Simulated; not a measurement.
# One crystal, many levels of theory: SiS2 (layers cut from the bulk crystal), part 2 of 2

Aim: the gap of SiS2 (layers cut from the bulk crystal) at several levels of theory on one structure, with the time that each takes.

Density functionals, hybrids and G0W0, plane waves, PAW. Known limits of the many-body steps: finite bands, screening cutoff and k mesh; no spin-orbit coupling in G0W0; screening cutoff under 40 eV in some runs; crude mesh.

So far. Step 3 (PBEsol+SOC on the 2×4×1 mesh): Over mesh and listed points the gap is 3.160 eV, from k = (0.500, 0.350, 0.000) to k = (0.000, 0.450, 0.000). The least direct gap found is 3.362 eV, at k = (0.000, 0.450, 0.000). On the 2×4×1 mesh alone the same run gives 3.216 eV, so that mesh misses an edge of PBEsol+SOC: 3.216 − 3.160 = +0.056 eV.

## Step 5: G0W0@PBEsol, 2×2×1 mesh, 1037 empty bands, screening to 50 eV, PAW set soft_1 files

G0W0 replaces the xc potential by a self-energy built once from the orbitals of the start. Levels are corrected in the window of bands that the input names, at points of the mesh.

This step: G0W0 on PBEsol, plane waves, PAW; PAW set soft_1.

Input file input.yaml:

```yaml
crystal:
  lattice:
    - [7.535105924, 0.0, 0.0]
    - [0.0, 5.7924279103, 0.0]
    - [0.0, 0.0, 29.6]
  atoms:
    - { symbol: S, position: [0.6343013665, 0.0065079248, 0.4462796745] }
    - { symbol: S, position: [0.8656986335, 0.5065079248, 0.4462796745] }
    - { symbol: S, position: [0.1152475118, 0.9884982875, 0.4544088449] }
    - { symbol: S, position: [0.3847524882, 0.4884982875, 0.4544088449] }
    - { symbol: Si, position: [0.864458159, 0.8471403205, 0.4739566367] }
    - { symbol: Si, position: [0.635541841, 0.3471403205, 0.4739566367] }
    - { symbol: Si, position: [0.364458159, 0.5241198995, 0.5260433633] }
    - { symbol: Si, position: [0.135541841, 0.0241198995, 0.5260433633] }
    - { symbol: S, position: [0.8847524882, 0.8827619325, 0.5455911551] }
    - { symbol: S, position: [0.6152475118, 0.3827619325, 0.5455911551] }
    - { symbol: S, position: [0.1343013665, 0.3647522952, 0.5537203255] }
    - { symbol: S, position: [0.3656986335, 0.8647522952, 0.5537203255] }
  periodic: [true, true, false]
kpoints:
  mp_grid: { grid: [2, 2, 1] }
hamiltonian:
  xc: pbesol
  pseudopotentials: { kind: paw, paw: { folder: soft_1 }, xc_functional: pbe }
scf:
  occupations: { method: fixed }
  convergence: { dr2_threshold: 1.0e-10 }
gw:
  n_empty_bands: 1037
  ecut_chi: 50.0
  qp_bands: [v4, c4]
  qp_kpoints: band_edges
  screening: { model: contour_deformation }
```

Launch:

```console
> dft run input.yaml --threads 4 --pin off --max-ram 17510MiB --backend cpu --events-out ev --progress --plain --runs-dir out
```

Numbers of over 12 decimals in the logs are rounded to 6 here.

The log of the run:

```text
[...]
Crystal: 12 atoms, lattice volume = 1291.938 Å³
Basis set: ecut = 420 eV, 25253 PW (Γ)
Bands: 44, of which v1, the nominal top of the filled ones, is band 32 counted from 1 (31 counted from 0)
Symmetry: 4 space group operations
[...]
k-points: 4
[...]
0    36     -2.1745    -8.4385    -3.5030   -13.2003  0.7991    -0.8891    -0.9157  root
[...]
3    33     -2.4481    -8.0248    -3.3823   -12.7134  0.7926    -1.1121    -1.1419  root
     3    34     -2.4481    -8.0248    -3.3823   -12.7134  0.7926    -1.1121    -1.1419  root
     3    35     -2.3251    -8.0549    -3.6059   -13.0008  0.7894    -0.9530    -0.9851  root
     3    36     -2.3251    -8.0549    -3.6059   -13.0008  0.7894    -0.9530    -0.9851  root
[key lines of the parts left out:]
SCF converged after 11 iterations
Free energy (F): -9572.941465 eV
Fermi energy:    -6.487076 eV
```

The job ended after 6.2 min (4 threads of Intel Xeon 6975P-C (Granite Rapids), shared host; peak memory 9.9 GiB; 23 min of CPU time).

This step gave:

* bands summed: 1069
* plane waves in the screening matrix: 1061
* G0W0 gap over the corrected points: 5.310 eV
* k of the valence top: 0, 0, 0
* k of the conduction bottom: 0, -0.5, 0
* starting gap on the mesh: 3.230 eV
* Z at the valence top: 0.7666
* Z at the conduction bottom: 0.7973
* least direct G0W0 gap over the corrected points: 5.396 eV

Over all 4 irreducible mesh points the G0W0 gap is 5.310 eV, from k = Γ to k = (0.000, -0.500, 0.000). The PBEsol gap of this run on the mesh is 3.230 eV. Other states bound it: the two that bound the G0W0 gap lie 3.236 eV apart in PBEsol, so state for state the correction is 5.310 − 3.236 = +2.074 eV, while gap against gap it is 5.310 − 3.230 = +2.080 eV.

## Step 6: Gap and time by level

Each gap is the least one over the points named; times are wall times on shared hosts, not benchmarks. A G0W0 time includes the run's own self-consistent start. Runs with listed points see these and the mesh alone, so an edge that moves elsewhere is missed. Rows marked * are further runs, not shown as steps, whose inputs differ from the G0W0 step on the same start in the columns given; solver thresholds can differ too.

```
       level   mesh       files, cutoff  bands summed, screening                         points  gap (eV)            valence top       conduction bottom  least direct gap (eV)     time
      PBEsol  2×4×1  soft_1 PAW, 420 eV                        -                  mesh and path     3.161  (0.500, 0.350, 0.000)   (0.000, 0.450, 0.000)                  3.363     22 s
  PBEsol+SOC  2×4×1  soft_1 PAW, 420 eV                        -         mesh and listed points     3.160  (0.500, 0.350, 0.000)   (0.000, 0.450, 0.000)                  3.362     65 s
       HSE06  2×2×1  soft_1 PAW, 420 eV                        -         mesh and listed points     4.350  (0.500, 0.350, 0.000)   (0.000, 0.450, 0.000)                  4.560  6.4 min
G0W0@PBEsol*  2×2×1  soft_1 PAW, 420 eV               466, 28 eV  all 4 irreducible mesh points     5.291                      Γ  (0.000, -0.500, 0.000)                  5.375     85 s
 G0W0@PBEsol  2×2×1  soft_1 PAW, 420 eV              1069, 50 eV  all 4 irreducible mesh points     5.310                      Γ  (0.000, -0.500, 0.000)                  5.396  6.2 min
```

## Step 7: Summary of results

| Property | Result |
| --- | --- |
| PBEsol, over mesh and path | 3.161 eV |
| PBEsol+SOC, over mesh and listed points | 3.160 eV |
| HSE06, over mesh and listed points | 4.350 eV |
| G0W0@PBEsol (1069 bands, 2×2×1), over all 4 irreducible mesh points | 5.310 eV |
| known limits | finite bands, screening cutoff and k mesh; no spin-orbit coupling in G0W0; screening cutoff under 40 eV in some runs; crude mesh |

**Reading.** The rows run from 3.160 eV (PBEsol+SOC) to 5.310 eV (G0W0@PBEsol (1069 bands, 2×2×1)). They differ in mesh, bands and screening cutoff of G0W0 and the points over which the gap was sought as well as in level, so only pairs that share these are like for like. PBEsol+SOC against PBEsol: 3.160 − 3.161 = −0.001 eV, with the same mesh, set of files (read in its fully relativistic form for the spin-orbit run) and cutoff, and both edges at the same k points. The spin-orbit run sees mesh and listed points alone, so its gap is an upper bound: the coupling can move an edge off these points, and the change over the zone, its sign included where it is small, is not known. G0W0@PBEsol (1069 bands, 2×2×1) moves the gap of its own start on the mesh by 5.310 − 3.230 = +2.080 eV, with other states at the edges (they lie 3.236 eV apart at the start). Over mesh and path, PBEsol puts the valence top at k = (0.500, 0.350, 0.000) and conduction bottom at k = (0.000, 0.450, 0.000), where no G0W0 correction was computed. The G0W0 gap over the whole zone is therefore not known from this run; at its settings it can only be equal to or under the 5.310 eV found, and no correction is carried over from another point. For the start itself the gap is 3.161 eV over mesh and path and 3.230 eV on the mesh of the G0W0 run, in runs that differ in mesh (2×4×1 and 2×2×1). What spin-orbit coupling does to the G0W0 levels was not computed, so no sum with the G0W0 gap is formed. For G0W0@PBEsol: from 466 bands and 28 eV to 1069 bands and 50 eV the gap moves by 5.310 − 5.291 = +0.019 eV; bands and screening cutoff rise together, so their parts are not told apart. Two runs can't test a law of convergence, so the limit is not known. The G0W0 runs are scalar-relativistic. No pair of G0W0 runs that differ in the mesh alone is shown (2×2×1 is a supercell whose nearest images lie 12 Å apart), so the error from the mesh is not known here. G0W0 is shown with one set of atomic data (soft_1 PAW), so the error from the files is not known here. A screening cutoff under 40 eV is crude: G0W0@PBEsol with 466 bands at 28 eV. The 2×2×1 mesh is crude for this cell: the images of its supercell lie only 12 Å apart.

[Paths, hosts, dates, memory and timing lines, banners, echoed tables and standing remarks are left out of the program output.]

[Logs are printed without paths, hosts, clocks, repeated set-up lines and the standing remarks that a program may print on its own settings, such as how far it seeks lower states.]

[Runs of the session that timed out or met a known fault of the program may be left out.]

[Cells called generated may have been cut or substituted from an entry of the Crystallography Open Database or the Materials Project.]

[Hosts, paths, dates, database ids (printed as entryN), source tags and the programs' standing remarks are cut or masked in the printed files.]
